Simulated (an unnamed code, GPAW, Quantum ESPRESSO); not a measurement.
# ZrO2: valence-band photoemission, part 4 of 8

Aim: the valence spectrum of ZrO2 from He I to hard X-rays, and which orbitals make each feature.

unnamed code, Quantum ESPRESSO 7.5 and GPAW 26.7.0; DFT, LDA, plane-wave PAW, default files, scalar-relativistic (the session's first sound run).

So far. Step 3 (With PBEsol): At this level the gap is 3.32 eV on the path. Step 4 (Quantum ESPRESSO: self-consistent run): At this level the gap is 3.28 eV on the k-mesh of the self-consistent run, which can miss the band edges.

The database entry behind the starting cell differs from later determinations by our own check (about 0.5 % short), so it need not match the best structure at ambient conditions.

## Step 5: Quantum ESPRESSO: denser mesh

Level of this step: DFT, LDA, plane waves, ultrasoft GBRV pseudopotentials, scalar-relativistic (Quantum ESPRESSO).

The levels for the density of states are solved on the fixed potential, without another SCF cycle.

nscf.in

```
&control
  calculation = 'nscf'
  prefix = 'pes'
  outdir = './tmp'
  pseudo_dir = './pp'
  verbosity = 'high'
/
&system
  ibrav = 0
  nat = 3
  ntyp = 2
  ecutwfc = 40.0
  ecutrho = 200.0
  occupations = 'smearing'
  nbnd = 22
  smearing = 'fd'
  degauss = 0.00147
/
&electrons
  conv_thr = 3e-09
  mixing_beta = 0.5
  electron_maxstep = 120
  diago_full_acc = .true.
/
ATOMIC_SPECIES
Zr 91.2240 zr_lda_v1.uspp.F.UPF
O 15.9990 o_lda_v1.2.uspp.F.UPF
CELL_PARAMETERS angstrom
 0.000000000 2.535000000 2.535000000
 2.535000000 0.000000000 2.535000000
 2.535000000 2.535000000 0.000000000
ATOMIC_POSITIONS crystal
Zr 0.000000000 0.000000000 0.000000000
O 0.750000000 0.750000000 0.750000000
O 0.250000000 0.250000000 0.250000000
K_POINTS automatic
14 14 14 0 0 0
```

On the command line:

```sh
OMP_NUM_THREADS=1 mpirun -n 2 pw.x -nk 2 -in nscf.in > nscf.out
```

Log:

```text
[banner, memory and clock lines left out]
Program PWSCF v.7.5 starts

          URL

     Atomic positions and unit cell read from directory:
     ./tmp/pes.save/

     Message from routine setup:
     using ibrav=0 with symmetry is DISCOURAGED, use correct ibrav instead

     G-vector sticks info

     bravais-lattice index     =            0
     lattice parameter (alat)  =       6.7747  a.u.
     unit-cell volume          =     219.8672 (a.u.)^3
     number of atoms/cell      =            3
     number of atomic types    =            2
     number of electrons       =        24.00
     number of Kohn-Sham states=           22
     kinetic-energy cutoff     =      40.0000  Ry
     charge density cutoff     =     200.0000  Ry
     Exchange-correlation= SLA  PZ   NOGX NOGC
                           (   1   1   0   0   0   0   0)

     celldm(1)=   6.774727  celldm(2)=   0.000000  celldm(3)=   0.000000
     celldm(4)=   0.000000  celldm(5)=   0.000000  celldm(6)=   0.000000

     crystal axes: (cart. coord. in units of alat)
               a(1) = (   0.000000   0.707107   0.707107 )
               a(2) = (   0.707107   0.000000   0.707107 )
               a(3) = (   0.707107   0.707107   0.000000 )

     reciprocal axes: (cart. coord. in units 2 pi/alat)
               b(1) = ( -0.707107  0.707107  0.707107 )
               b(2) = (  0.707107 -0.707107  0.707107 )
               b(3) = (  0.707107  0.707107 -0.707107 )

     PseudoPot. # 1 for Zr read from file:
     ./pp/zr_lda_v1.uspp.F.UPF
     Pseudo is Ultrasoft + core correction, Zval = 12.0
     Generated by new atomic code, or converted to UPF format
     Using radial grid of  887 points,  6 beta functions with:
                l(1) =   0
                l(2) =   0
                l(3) =   1
                l(4) =   1
                l(5) =   2
                l(6) =   2
     Q(r) pseudized with  6 coefficients,  rinner =    1.200   1.200   1.200
                                                       1.200   1.200

     PseudoPot. # 2 for O  read from file:
     ./pp/o_lda_v1.2.uspp.F.UPF
     Pseudo is Ultrasoft + core correction, Zval =  6.0
     Generated by new atomic code, or converted to UPF format
     Using radial grid of  737 points,  5 beta functions with:
                l(1) =   0
                l(2) =   0
                l(3) =   1
                l(4) =   1
                l(5) =   2
     Q(r) pseudized with  8 coefficients,  rinner =    0.900   0.900   0.900
                                                       0.900   0.900

     atomic species   valence    mass     pseudopotential
     Zr               12.00    91.22400     Zr( 1.00)
     O                 6.00    15.99900     O ( 1.00)

     48 Sym. Ops., with inversion, found

                                    s                        frac. trans.

      isym =  1     identity

 cryst.   s( 1) = (     1          0          0      )
                  (     0          1          0      )
                  (     0          0          1      )

 cart.    s( 1) = (  1.0000000 -0.0000000  0.0000000 )
                  ( -0.0000000  1.0000000  0.0000000 )
                  ( -0.0000000  0.0000000  1.0000000 )

      isym =  2     180 deg rotation - cart. axis [0,0,1]

 cryst.   s( 2) = (     0          1         -1      )
                  (     1          0         -1      )
                  (     0          0         -1      )

 cart.    s( 2) = ( -1.0000000  0.0000000  0.0000000 )
                  (  0.0000000 -1.0000000  0.0000000 )
                  (  0.0000000 -0.0000000  1.0000000 )

      isym =  3     180 deg rotation - cart. axis [0,1,0]

 cryst.   s( 3) = (     0         -1          1      )
                  (     0         -1          0      )
                  (     1         -1          0      )

 cart.    s( 3) = ( -1.0000000 -0.0000000 -0.0000000 )
                  (  0.0000000  1.0000000 -0.0000000 )
                  (  0.0000000  0.0000000 -1.0000000 )

      isym =  4     180 deg rotation - cart. axis [1,0,0]

 cryst.   s( 4) = (    -1          0          0      )
                  (    -1          0          1      )
                  (    -1          1          0      )

 cart.    s( 4) = (  1.0000000  0.0000000 -0.0000000 )
                  ( -0.0000000 -1.0000000 -0.0000000 )
                  ( -0.0000000 -0.0000000 -1.0000000 )

      isym =  5     180 deg rotation - cart. axis [1,1,0]

 cryst.   s( 5) = (    -1          0          1      )
[...]
cart.    s( 5) = ( -0.0000000  1.0000000 -0.0000000 )
[...]
isym =  6     180 deg rotation - cart. axis [1,-1,0]

 cryst.   s( 6) = (     0         -1          0      )
[...]
cart.    s( 6) = (  0.0000000 -1.0000000 -0.0000000 )
[...]
isym =  7      90 deg rotation - cart. axis [0,0,-1]

 cryst.   s( 7) = (     0          1          0      )
[...]
cart.    s( 7) = (  0.0000000  1.0000000  0.0000000 )
[...]
isym =  8      90 deg rotation - cart. axis [0,0,1]

 cryst.   s( 8) = (     1          0         -1      )
[...]
cart.    s( 8) = ( -0.0000000 -1.0000000  0.0000000 )
[...]
isym =  9     180 deg rotation - cart. axis [1,0,1]

 cryst.   s( 9) = (    -1          1          0      )
[...]
cart.    s( 9) = (  0.0000000  0.0000000  1.0000000 )
[...]
isym = 10     180 deg rotation - cart. axis [-1,0,1]

 cryst.   s(10) = (     0          0         -1      )
[...]
cart.    s(10) = ( -0.0000000  0.0000000 -1.0000000 )
[...]
isym = 11      90 deg rotation - cart. axis [0,1,0]

 cryst.   s(11) = (     0          0          1      )
[...]
cart.    s(11) = ( -0.0000000 -0.0000000  1.0000000 )
[...]
isym = 12      90 deg rotation - cart. axis [0,-1,0]

 cryst.   s(12) = (     1         -1          0      )
[...]
cart.    s(12) = (  0.0000000 -0.0000000 -1.0000000 )
[...]
isym = 13     180 deg rotation - cart. axis [0,1,1]

 cryst.   s(13) = (     1          0          0      )
[...]
cart.    s(13) = ( -1.0000000  0.0000000 -0.0000000 )
[...]
isym = 14     180 deg rotation - cart. axis [0,1,-1]

 cryst.   s(14) = (    -1          0          0      )
[...]
cart.    s(14) = ( -1.0000000 -0.0000000  0.0000000 )
[...]
isym = 15      90 deg rotation - cart. axis [-1,0,0]

[...]
k = 0.2525 0.2525-0.2525 (   938 PWs)   bands (ev):

[...]
20.7328  21.3940  25.3191  29.7101  29.7101  32.9998

     occupation numbers
[...]
0.0000   0.0000   0.0000   0.0000   0.0000   0.0000

          k = 0.3030 0.3030-0.3030 (   938 PWs)   bands (ev):

[...]
20.6948  21.0766  25.7511  30.6642  30.6642  32.9835

     occupation numbers
[...]
0.0000   0.0000   0.0000   0.0000   0.0000   0.0000

          k =-0.3536-0.3536 0.3536 (   960 PWs)   bands (ev):

[...]
20.6897  20.8760  25.9797  31.0242  31.0242  33.4203

     occupation numbers
[...]
0.0000   0.0000   0.0000   0.0000   0.0000   0.0000

          k = 0.1010-0.0000 0.0000 (   933 PWs)   bands (ev):

[...]
occupation numbers
[...]
k = 0.1515 0.0505-0.0505 (   932 PWs)   bands (ev):

[...]
occupation numbers
[...]
k = 0.2020 0.1010-0.1010 (   933 PWs)   bands (ev):

[...]
occupation numbers
[...]
k = 0.2525 0.1515-0.1515 (   938 PWs)   bands (ev):

[...]
occupation numbers
[...]
k = 0.3030 0.2020-0.2020 (   936 PWs)   bands (ev):

[...]
occupation numbers
[...]
k = 0.3536 0.2525-0.2525 (   934 PWs)   bands (ev):

[...]
occupation numbers
[...]
k =-0.3030-0.4041 0.4041 (   940 PWs)   bands (ev):

[...]
occupation numbers
[...]
k =-0.2525-0.3536 0.3536 (   940 PWs)   bands (ev):

[...]
occupation numbers
[...]
k =-0.2020-0.3030 0.3030 (   934 PWs)   bands (ev):

[...]
k =-0.1515-0.2525 0.2525 (   940 PWs)   bands (ev):

[...]
k =-0.1010-0.2020 0.2020 (   935 PWs)   bands (ev):

[...]
k =-0.0505-0.1515 0.1515 (   924 PWs)   bands (ev):

[...]
k = 0.0000-0.1010 0.1010 (   933 PWs)   bands (ev):

[...]
k = 0.2020-0.0000 0.0000 (   937 PWs)   bands (ev):

[...]
k = 0.2525 0.0505-0.0505 (   940 PWs)   bands (ev):

[...]
k = 0.3030 0.1010-0.1010 (   941 PWs)   bands (ev):

[...]
k = 0.3536 0.1515-0.1515 (   940 PWs)   bands (ev):

[...]
k = 0.4041 0.2020-0.2020 (   935 PWs)   bands (ev):

[...]
k =-0.2525-0.4546 0.4546 (   936 PWs)   bands (ev):

[...]
k =-0.2020-0.4041 0.4041 (   940 PWs)   bands (ev):

[...]
k =-0.1515-0.3536 0.3536 (   935 PWs)   bands (ev):

[...]
k =-0.1010-0.3030 0.3030 (   942 PWs)   bands (ev):

[...]
k =-0.0505-0.2525 0.2525 (   936 PWs)   bands (ev):

[...]
k =-0.0000-0.2020 0.2020 (   933 PWs)   bands (ev):

[...]
k = 0.3030-0.0000 0.0000 (   934 PWs)   bands (ev):

[...]
k = 0.3536 0.0505-0.0505 (   940 PWs)   bands (ev):

[...]
k =-0.2020-0.5051 0.5051 (   938 PWs)   bands (ev):

[...]
k =-0.1515-0.4546 0.4546 (   940 PWs)   bands (ev):

[...]
k =-0.1010-0.4041 0.4041 (   938 PWs)   bands (ev):

[...]
k = 0.4041-0.0000 0.0000 (   942 PWs)   bands (ev):

[...]
k = 0.0000-0.4041 0.4041 (   945 PWs)   bands (ev):

[...]
k = 0.5556 0.0505-0.0505 (   947 PWs)   bands (ev):

[...]
k = 0.0000-0.5051 0.5051 (   941 PWs)   bands (ev):

[...]
k = 0.6061-0.0000 0.0000 (   950 PWs)   bands (ev):

[...]
k =-0.7071 0.0000 0.0000 (   950 PWs)   bands (ev):

[...]
k = 0.2020 0.1010 0.0000 (   931 PWs)   bands (ev):

[...]
k = 0.2525 0.1515-0.0505 (   937 PWs)   bands (ev):

[...]
k = 0.3030 0.2020-0.1010 (   943 PWs)   bands (ev):

[...]
k = 0.3536 0.2525-0.1515 (   939 PWs)   bands (ev):

[...]
k = 0.3030 0.1010 0.0000 (   942 PWs)   bands (ev):

[...]
k = 0.3536 0.1515-0.0505 (   942 PWs)   bands (ev):

[...]
k = 0.4041 0.2020-0.1010 (   942 PWs)   bands (ev):

[...]
k = 0.4041 0.1010-0.0000 (   942 PWs)   bands (ev):

[...]
k = 0.4546 0.1515-0.0505 (   937 PWs)   bands (ev):

[...]
k = 0.5051 0.1010 0.0000 (   942 PWs)   bands (ev):

[...]
k = 0.0000-0.4041 0.5051 (   942 PWs)   bands (ev):

[...]
k = 0.0000-0.5051 0.6061 (   942 PWs)   bands (ev):

[...]
k =-0.7071 0.1010 0.0000 (   950 PWs)   bands (ev):

[...]
k = 0.4041 0.2020 0.0000 (   935 PWs)   bands (ev):

[...]
k =-0.1515-0.4546 0.6566 (   936 PWs)   bands (ev):

[...]
k =-0.1010-0.4041 0.6061 (   939 PWs)   bands (ev):

[...]
k =-0.0505-0.3536 0.5556 (   938 PWs)   bands (ev):

[...]
k =-0.0000-0.3030 0.5051 (   941 PWs)   bands (ev):

[...]
occupation numbers
[...]
k =-0.1010-0.5051 0.7071 (   950 PWs)   bands (ev):

[...]
occupation numbers
[...]
k =-0.0505-0.4546 0.6566 (   945 PWs)   bands (ev):

[...]
occupation numbers
[...]
k = 0.0000-0.4041 0.6061 (   936 PWs)   bands (ev):

[...]
occupation numbers
[...]
k =-0.7071 0.2020-0.0000 (   950 PWs)   bands (ev):

[...]
19.5692  24.6873  26.5413  28.0733  28.7540  29.7985

     occupation numbers
[...]
0.0000   0.0000   0.0000   0.0000   0.0000   0.0000

          k =-0.1010-0.4041 0.7071 (   937 PWs)   bands (ev):

[...]
19.7056  23.8888  27.3460  28.2140  28.7279  30.8495

     occupation numbers
[...]
0.0000   0.0000   0.0000   0.0000   0.0000   0.0000

          k =-0.0505-0.3536 0.6566 (   938 PWs)   bands (ev):

   -35.6738 -14.1464 -14.1104 -13.8120  -4.0661  -4.0003   7.2114   7.3676
     9.4973   9.6919  10.7691  11.7617  16.4255  16.6284  18.4963  18.6291
    19.6728  24.0738  27.5410  28.1548  28.4470  31.3136

     occupation numbers
     1.0000   1.0000   1.0000   1.0000   1.0000   1.0000   1.0000   1.0000
     1.0000   1.0000   1.0000   1.0000   0.0000   0.0000   0.0000   0.0000
     0.0000   0.0000   0.0000   0.0000   0.0000   0.0000

          k =-0.7071 0.3030-0.0000 (   942 PWs)   bands (ev):

   -35.6729 -14.1959 -14.0633 -13.8223  -4.1185  -3.9307   6.9382   7.5733
     9.4765   9.8454  10.6729  11.8852  16.4117  16.6816  18.3795  18.6559
    19.6186  24.3280  27.4821  28.0437  28.3047  30.7321

     occupation numbers
     1.0000   1.0000   1.0000   1.0000   1.0000   1.0000   1.0000   1.0000
     1.0000   1.0000   1.0000   1.0000   0.0000   0.0000   0.0000   0.0000
     0.0000   0.0000   0.0000   0.0000   0.0000   0.0000

     the Fermi energy is    13.0544 ev
     (compare with:    13.2273 eV, computed in scf)

     XML data file, pseudopotentials, collected wavefunctions

```

Numbers from this step:

- Fermi energy: 13.05 eV

(Continued in part 5 of 8.)

[Logs are printed without paths, hosts, clocks, repeated set-up lines and the standing remarks that a program may print on its own settings, such as how far it seeks lower states.]

[Hosts, paths, dates, database ids (printed as entryN), source tags and the programs' standing remarks are cut or masked in the printed files.]

[Maps of the electrostatic potential energy from the unnamed code leave out the sawtooth potential of an applied field or a dipole correction, so their vacuum need not be flat; work functions include it.]

[Peak lists hold at most the 14 tallest peaks of each spectrum; further lines can be left out.]
